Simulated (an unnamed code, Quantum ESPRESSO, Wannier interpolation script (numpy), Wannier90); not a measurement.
# CrN: intrinsic Hall effects, part 3 of 3

Aim: the intrinsic anomalous Hall and Nernst conductivities of CrN, and how far they are converged.

Quantum ESPRESSO and Wannier90; PBEsol, plane waves, spinors with spin–orbit coupling; Wannier interpolation.

So far. Step 2 (Self-consistent run): The run ends ferromagnetic, in the typed pattern.

### 10. Sums over the zone

Level of this step: Wannier interpolation of PBEsol plane-wave DFT on spinors with spin-orbit coupling, PseudoDojo norm-conserving fully relativistic potentials; rigid bands, intrinsic parts; majority spin along the axis (Wannier interpolation script (numpy)).

Now the model is summed over the zone. Several meshes show the convergence; the finer ones use the symmetry of the state to skip equivalent points.

A script takes Wannier90's subspace and gauge as they are, with no iterations of its own, and reads the exact spin matrices. Pairs of states closer than 0.02 eV are damped in the spin and orbital sums (the key broadening serves the optics alone). Meshes are rounded to multiples of the Wannier mesh, and the results are averaged over the point group, which imposes its zeros and equalities. Vectors are given as (σ_yz, σ_zx, σ_xy). The axis is that of the majority spin, which the programs print as a positive magnetization (up less down electrons); the magnetic moment of electrons points against their spin, so papers that count along it give the other sign.

berry.in

```
seed = w
model = wannier90
reduce_mesh = true
fermi_energy = 13.74895
temperature = 300
threads = 2
electrons = 11
moments = 0.000 1.646 -0.000  -0.000 -0.101 -0.000
meshes = 25 25 25  55 55 55  80 80 80
outer_window = -2.96 34.14
frozen_window = -2.96 16.75
broadening = 0.2
plane = -0.5 -0.0 -0.5  1 0 0  0 0 1
plane_points = 61
node_window = 0.2
node_mesh = 14
```

Launch:

```bash
$ python berry.py berry.in
```

The log of the run:

```text
Wannier interpolation of Berry-phase quantities

 bands 32, functions 20, k-points 125 (5 5 5), neighbours 8
 states in the outer window: 26 to 30; frozen: 12 to 18
 subspace: Omega_I = 14.3947 A^2 [...]; least singular value of the projections 2.62e-01; [...]; share on the trial orbitals 0.9898
 total spread 18.1122 A^2
   n      centre (A)                     spread (A^2)
   1    1.0999    1.0999    1.0999     2.2402
   2    1.1000    1.0999    1.0999     2.2402
   3    1.0999    1.0999    1.0999     0.6647
   4    1.0999    1.0999    1.0999     0.6647
   5    1.0998    1.0999    1.0999     0.7439
   6    1.1000    1.0999    1.0999     0.7439
[...]
sums are averaged over 8 operations of the point group (4 with time reversal)
 Fermi level of the model for 11 electrons at 300 K: 13.7397 eV (-9 meV from the typed one)
 model ready after 7 s

 anomalous Hall conductivity at the Fermi level (S/cm)
   mesh            T = 0: yz          zx          xy    |  T: yz          zx          xy       seconds   points summed
   25   25   25          0.0       -99.1         0.0  |         0.0      -102.0         0.0       7.8     15625
   55   55   55          0.0      -102.2         0.0  |         0.0      -109.4         0.0      12.4     25125
   80   80   80          0.0      -106.3         0.0  |         0.0      -112.4         0.0      35.9     73625
 mesh 25 25 25: spin Hall z:xy x:yz y:zx    -410.7    -340.1     -21.6; orbital    1247.4    1250.9    1250.3; Nernst   0.000  -0.080   0.000
 mesh 55 55 55: spin Hall z:xy x:yz y:zx    -358.1    -280.7     -21.8; orbital    1248.0    1252.6    1249.7; Nernst   0.000   0.135   0.000
 mesh 80 80 80: spin Hall z:xy x:yz y:zx    -473.5    -345.3     -22.4; orbital    1247.2    1252.6    1249.2; Nernst   0.000  -0.055   0.000
 largest part removed by the averaging on the shifted mesh 25 25 25 (noise of model and mesh): ahc 4, shc 154, ohc 5

 at the Fermi level, T = 300 K: states below 11.000, density of states 1.047 /eV a cell
 anomalous Nernst conductivity yz zx xy (A/(m K)):     0.000    -0.055     0.000
 plasma energies xx yy zz (eV):    5.073    5.078    5.073
 spin moment of the model (muB):    0.000    1.955    0.000
 orbital moment about the atoms (muB):   0.0000  -0.0093   0.0000
 spin Hall conductivity ((hbar/e) S/cm); rows current, columns field
   x         0.0        0.0        0.0
             0.0        0.0     -345.3
             0.0      473.5        0.0
   y         0.0        0.0       22.4
             0.0        0.0        0.0
           -22.4        0.0        0.0
   z         0.0     -473.5        0.0
           345.3        0.0        0.0
             0.0        0.0        0.0
 orbital (atom-centred) Hall conductivity ((hbar/e) S/cm); rows current, columns field
   x         0.0        0.0        0.0
             0.0        0.0     1252.6
             0.0    -1247.2        0.0
   y         0.0        0.0    -1249.2
             0.0        0.0        0.0
          1249.2        0.0        0.0
   z         0.0     1247.2        0.0
         -1252.6        0.0        0.0
             0.0        0.0        0.0
 Berry curvature dipole D_ab:  -0.0100   0.0000   0.0000   0.0000   0.0000   0.0000   0.0000   0.0000   0.0100

[...]
curvature map on 61 x 61 points: largest |Omega| x y z (A^2)        7.9        2.9        7.9

 touching points of neighbouring bands within 0.2 eV: 5 found (2 s; the search isn't exhaustive)
    k (fractional)              lower band  E-EF (eV)  Chern number
  -0.2152  -0.3127   0.4720       11       0.129 line or unresolved
   0.4454  -0.2622  -0.2924       11       0.125 line or unresolved
  -0.0302   0.2622  -0.2924       11       0.125 line or unresolved
  -0.0975  -0.3128   0.2152       11       0.128 line or unresolved
   0.2924  -0.2622   0.0302       11       0.125 line or unresolved

 done after 67 s
```

It took 68 s on 2 threads of Arm Neoverse V1, shared host; peak memory 0.22 GiB; 2.1 min of CPU time.

The model follows the run's bands within 1.5 eV of the Fermi energy to 11 meV r.m.s. and 67 meV at worst, inside the 50 and 400 meV that were set as limits.

On the meshes from coarse to fine the Hall conductivity along the spin axis at 300 K reads -102, -109 and -112 S/cm. The last step changes it by about 3 %, so at the Fermi energy the sum has settled for this model.

On the meshes from coarse to fine the spin Hall component y:zx at 300 K reads -22, -22 and -22 (hbar/e) S/cm. The value is small, and the last step changes it by about 0.6.

T = 300 K, mesh [80, 80, 80]. Table of anomalous Hall conductivity, zx by shift of the Fermi energy, zero at the neutral filling:

| shift of the Fermi energy (eV) | anomalous Hall conductivity, zx (S/cm) |
| --- | --- |
| -1.50 | 451 |
| -1.40 | 515 |
| -1.35 | 472 |
| -1.25 | 424 |
| -1.20 | 414 |
| -1.10 | 367 |
| -1.00 | 43.9 |
| -0.95 | -14.6 |
| -0.85 | -1.7 |
| -0.75 | -13 |
| -0.70 | -14.8 |
| -0.60 | -17.5 |
| -0.55 | -18.9 |
| -0.45 | -24.5 |
| -0.35 | -64.8 |
| -0.30 | -97.2 |
| -0.20 | -118 |
| -0.10 | -121 |
| -0.05 | -118 |
| 0.00 | -112 |
| 0.05 | -110 |
| 0.10 | -111 |
| 0.20 | -104 |
| 0.30 | -126 |
| 0.35 | -145 |
| 0.45 | -208 |
| 0.55 | -336 |
| 0.60 | -411 |
| 0.70 | -339 |
| 0.75 | -287 |
| 0.85 | -355 |
| 0.95 | -573 |
| 1.00 | -562 |
| 1.10 | -567 |
| 1.20 | -594 |
| 1.25 | -601 |
| 1.35 | -498 |
| 1.40 | 37.5 |
| 1.50 | 528 |

T = 300 K, mesh [80, 80, 80]. Table of spin Hall conductivity, y:zx by shift of the Fermi energy, zero at the neutral filling:

| shift of the Fermi energy (eV) | spin Hall conductivity, y:zx ((hbar/e) S/cm) |
| --- | --- |
| -1.50 | -196 |
| -1.35 | -222 |
| -1.20 | -214 |
| -1.05 | -144 |
| -0.95 | -22.8 |
| -0.80 | -6.6 |
| -0.65 | -8.1 |
| -0.50 | -10.6 |
| -0.35 | -25.6 |
| -0.20 | -17.5 |
| -0.05 | -20.6 |
| 0.00 | -22.4 |
| 0.05 | -24.4 |
| 0.20 | -21.4 |
| 0.35 | -31.6 |
| 0.50 | -77.5 |
| 0.65 | -207 |
| 0.80 | -138 |
| 0.95 | -144 |
| 1.05 | -93.2 |
| 1.20 | -121 |
| 1.35 | -194 |
| 1.50 | 260 |

Sign(Ω) log10(1 + |Ω|/Å²), Ω along y of the filled states over k along [1.0, 0.0, 0.0] and k along [0.0, 0.0, 1.0].

Ten even steps from '0' (-0.015) to '9' (0.233), each cell a mean:
```
344322222111111111113323333333
432211112101110011123643333334
321100014101000011112222222233
221001495110000001111111112233
210025843210000000111111112242
211169332100000000000111112342
223352210000000000000001112373
110002100000000000000001111221
111100000000000000000000111211
110000000000000000000000011111
110000000000000000000000000111
111000000000000000000000000011
111110000000000000000000000011
112111000000000000000000001111
122111100000000000000001200011
373211100000000000000012253322
243211111000000000001233961112
242211111111000000012348520012
332211111111100000011594100122
332222222211110000101410001123
433333346321110011101211112234
333333323311111111111222223443
```
Columns: k along [1.0, 0.0, 0.0] from -0.5 to 0.5; rows upwards: k along [0.0, 0.0, 1.0] from -0.5 to 0.5.

Touching points found near the Fermi energy:

| k1 | k2 | k3 | lower band of the model | E - EF (eV) | Chern number (0: line or unresolved) |
| --- | --- | --- | --- | --- | --- |
| -0.2152 | -0.3127 | 0.472 | 11 | 0.129 | 0 |
| 0.4454 | -0.2622 | -0.2924 | 11 | 0.125 | 0 |
| -0.0302 | 0.2622 | -0.2924 | 11 | 0.125 | 0 |
| -0.0975 | -0.3128 | 0.2152 | 11 | 0.128 | 0 |
| 0.2924 | -0.2622 | 0.0302 | 11 | 0.125 | 0 |

Lorentzian half width 0.2 eV; sound only where both levels lie in the frozen window. The interband conductivity by photon energy:

| photon energy (eV) | Re xx = Re zz (S/cm) | Re yy (S/cm) | Re zx (S/cm) | Im zx (S/cm) |
| --- | --- | --- | --- | --- |
| 0.0000 | 1114 | 1090 | -61 | 0 |
| 0.2500 | 988 | 976 | -59 | -5 |
| 0.5000 | 1209 | 1205 | -61 | -8 |
| 0.7500 | 2199 | 2197 | -62 | -13 |
| 1.0000 | 4466 | 4463 | -82 | -18 |
| 1.2500 | 5806 | 5801 | -74 | -71 |
| 1.5000 | 5139 | 5135 | -25 | -67 |
| 1.7500 | 5060 | 5054 | -28 | -37 |
| 2.0000 | 5231 | 5233 | -52 | -69 |
| 2.2500 | 5103 | 5102 | -12 | -95 |
| 2.5000 | 4667 | 4668 | 22 | -82 |
| 2.7500 | 4320 | 4321 | 46 | -60 |
| 3.0000 | 4350 | 4351 | 48 | -32 |
| 3.2500 | 4346 | 4346 | 48 | -11 |
| 3.5000 | 3968 | 3967 | 29 | 5 |
| 3.7500 | 3355 | 3355 | 16 | 1 |
| 4.0000 | 3043 | 3043 | 22 | -3 |
| 4.2500 | 2931 | 2931 | 30 | 22 |
| 4.5000 | 3069 | 3071 | -4 | 35 |
| 4.7500 | 3587 | 3589 | -21 | 25 |
| 5.0000 | 4431 | 4434 | -38 | 13 |
| 5.2500 | 5129 | 5128 | -39 | -8 |
| 5.5000 | 5467 | 5465 | -40 | -19 |
| 5.7500 | 5755 | 5753 | -37 | -42 |
| 6.0000 | 5923 | 5921 | -17 | -60 |

### 11. Spin Hall conductivity by postw90

postw90 gives one component by its own formula, as a check of size and sign.

w.win

```
(the same file with)
berry = true
berry_task = shc
shc_method = qiao
berry_kmesh = 25 25 25
shc_alpha = 1
shc_beta = 2
shc_gamma = 3
kubo_adpt_smr = false
kubo_smr_fixed_en_width = 0.05
fermi_energy_min = 12.7490
fermi_energy_max = 14.7490
fermi_energy_step = 0.1
```

Launch:

```bash
$ OMP_NUM_THREADS=1 mpirun -n 2 postw90.x w > shc.out
```

The log of the run:

```text
[excerpt: banners, tables of k-points and intermediate centres left out]
                                    SYSTEM
                                    ------
                              Lattice Vectors (Ang)
                    a_1     0.000000   2.199858   2.199858
                    a_2     2.199858   0.000000   2.199858
                    a_3     2.199858   2.199858   0.000000
                   Unit Cell Volume:      21.29188  (Ang^3)
                        Reciprocal-Space Vectors (Ang^-1)
                    b_1    -1.428089   1.428089   1.428089
                    b_2     1.428089  -1.428089   1.428089
                    b_3     1.428089   1.428089  -1.428089
 *----------------------------------------------------------------------------*
 |   Site       Fractional Coordinate          Cartesian Coordinate (Ang)     |
 +----------------------------------------------------------------------------+
 | cr   1   0.25000   0.25000   0.25000   |    1.09993   1.09993   1.09993    |
 | n    1   0.00000   0.00000   0.00000   |    0.00000   0.00000   0.00000    |
 *----------------------------------------------------------------------------*
 *-------------------------------- POSTW90 -----------------------------------*
 |  Number of Wannier Functions               :                20             |
 |  Number of electrons per state             :                 1             |
 |  Scissor shift applied to conduction bands :             0.000             |
 |  Number of valence bands                   :       not defined             |
 |  Fermi energy     :      21 steps from   12.749 to   14.749 eV             |
 |  Output verbosity (1=low, 5=high)          :                 1             |
 |  Timing Level (1=low, 5=high)              :                 1             |
[... cut ...]
 +----------------------------------------------------------------------------+
 | Completeness relation is fully satisfied [Eq. (B1), PRB 56, 12847 (1997)]  |
 +----------------------------------------------------------------------------+
 |                  b_k Vectors (Ang^-1) and Weights (Ang^2)                  |
 |                  ----------------------------------------                  |
 |            No.         b_k(x)      b_k(y)      b_k(z)        w_b           |
 |            ---        --------------------------------     --------        |
 +----------------------------------------------------------------------------+
 |                           b_k Directions (Ang^-1)                          |
 |                           -----------------------                          |
 |            No.           x           y           z                         |
 |            ---        --------------------------------                     |
 +----------------------------------------------------------------------------+
 Reading restart information from file w.chk :
 written on   at 20:30:09 ... done
 Reading overlaps from w.mmn in get_AA_R
 Reading spin matrices from w.spn in get_SS_R : Created
 Reading spin matrices from w.spn in get_SHC_R : Created
 Reading overlaps from w.mmn in get_SHC_R
 Properties calculated in module  b e r r y
   * Spin Hall Conductivity
     Qiao's SHC (Phys.Rev.B 98.214402)
     Fermi energy scan
 Calculation started
 Interpolation grid: 25 25 25
 Using fixed smearing
       fixed smearing width    0.050 eV
 Output data files related to Spin Hall conductivity:
   * w-shc-fermiscan.dat
 All done: postw90 exiting
```

The component asked for, z:xy, has its spin off the axis of the moments.

T = 0 K, mesh [25, 25, 25]. Spin Hall conductivity, z:xy against shift of the Fermi energy, zero at the Fermi energy typed for the model:

| shift of the Fermi energy (eV) | spin Hall conductivity, z:xy ((hbar/e) S/cm) |
| --- | --- |
| -1.000 | -346 |
| -0.900 | -300 |
| -0.800 | -65.4 |
| -0.700 | -45.5 |
| -0.600 | -46.1 |
| -0.500 | -59.2 |
| -0.400 | -280 |
| -0.300 | -156 |
| -0.200 | -165 |
| -0.100 | -572 |
| 0.000 | -72 |
| 0.100 | -370 |
| 0.200 | -764 |
| 0.300 | -113 |
| 0.400 | -231 |
| 0.500 | -153 |
| 0.600 | -882 |
| 0.700 | -247 |
| 0.800 | -127 |
| 0.900 | -75.5 |
| 1.000 | -60.3 |

The scan is centred on the Fermi energy typed for the model. At zero temperature and on this coarse mesh it is a rough check: at zero shift it gives -72, and the dense sum at 300 K gave -474 for this component. The two also damp close pairs of states differently (0.05 and 0.02 eV), which matters where spin–orbit splittings are that small.

### 12. Size in conductance quanta

The volume an atom is 10.65 Å³, and its cube root, d = 2.20 Å, serves as a length scale. One conductance quantum over that length gives (e²/h)/d = 3.874×10⁻⁵ S / 2.20×10⁻⁸ cm = 1761 S/cm. The computed -112 S/cm is -0.06 of that. For a sample with a resistivity of 50 μΩ cm (σ = 2×10⁴ S/cm, a value assumed for the example) the Hall angle would be -112/20000 = -0.56 %.

### 13. Results

```
state                                                     : ferromagnetic
anomalous Hall conductivity at 300 K (yz, zx, xy)         : 0, -112, 0 S/cm
anomalous Nernst conductivity at 300 K                    : 0, -0.05, 0 A/(m K), in doubt
spin Hall conductivity y:zx (spin:current,field) at 300 K : -22 (hbar/e) S/cm
Wannier functions                                         : 20, miss along the path 11 meV r.m.s. near the Fermi energy
```

At 300 K the intrinsic Hall conductivity along the spin axis is -112 S/cm. The spin Hall conductivity y:zx is -22 (hbar/e) S/cm (in doubt, see below). Within ±1.0 eV this spin Hall component is largest in size, about -207, with the Fermi energy shifted by 0.65 eV; away from zero shift the mesh wasn't checked. In doubt: the Nernst value (not converged in the mesh; not checked against a second model) and the spin Hall value (on the coarsest mesh the averaging over the point group removed a part that isn't small against it). A shift of the Fermi energy by ±0.1 eV moves the largest component between -121 and -110 S/cm. The curvature on the map reaches about 2.9 Å². In the results only the spin Hall component with the spin along the moments is given; where spin–orbit splittings are small, it also hangs on the damping of close pairs (0.02 eV here). Only the intrinsic part is computed; wherever there are carriers, scattering adds side-jump and skew parts of either sign. The typed magnetic state was kept; it was not shown to be the lowest, and a real sample may order otherwise. The cell comes from a database of computed structures and need not be a phase that has been made.

[Logs and program files are shortened in this print: banners, set-up blocks, solver, clock and traceback lines can be left out without a mark of their own.]

[Logs are printed without paths, hosts, clocks, repeated set-up lines and the standing remarks that a program may print on its own settings, such as how far it seeks lower states.]

[Hosts, paths, dates, database ids (printed as entryN), source tags and the programs' standing remarks are cut or masked in the printed files.]

[Where a cell is said to come from a database of computed structures, the database is the Materials Project.]

[Lattice constants of own cells that a recipe calls measured were typed without a cited source.]

[This study's Quantum ESPRESSO runs used version 7.5.]
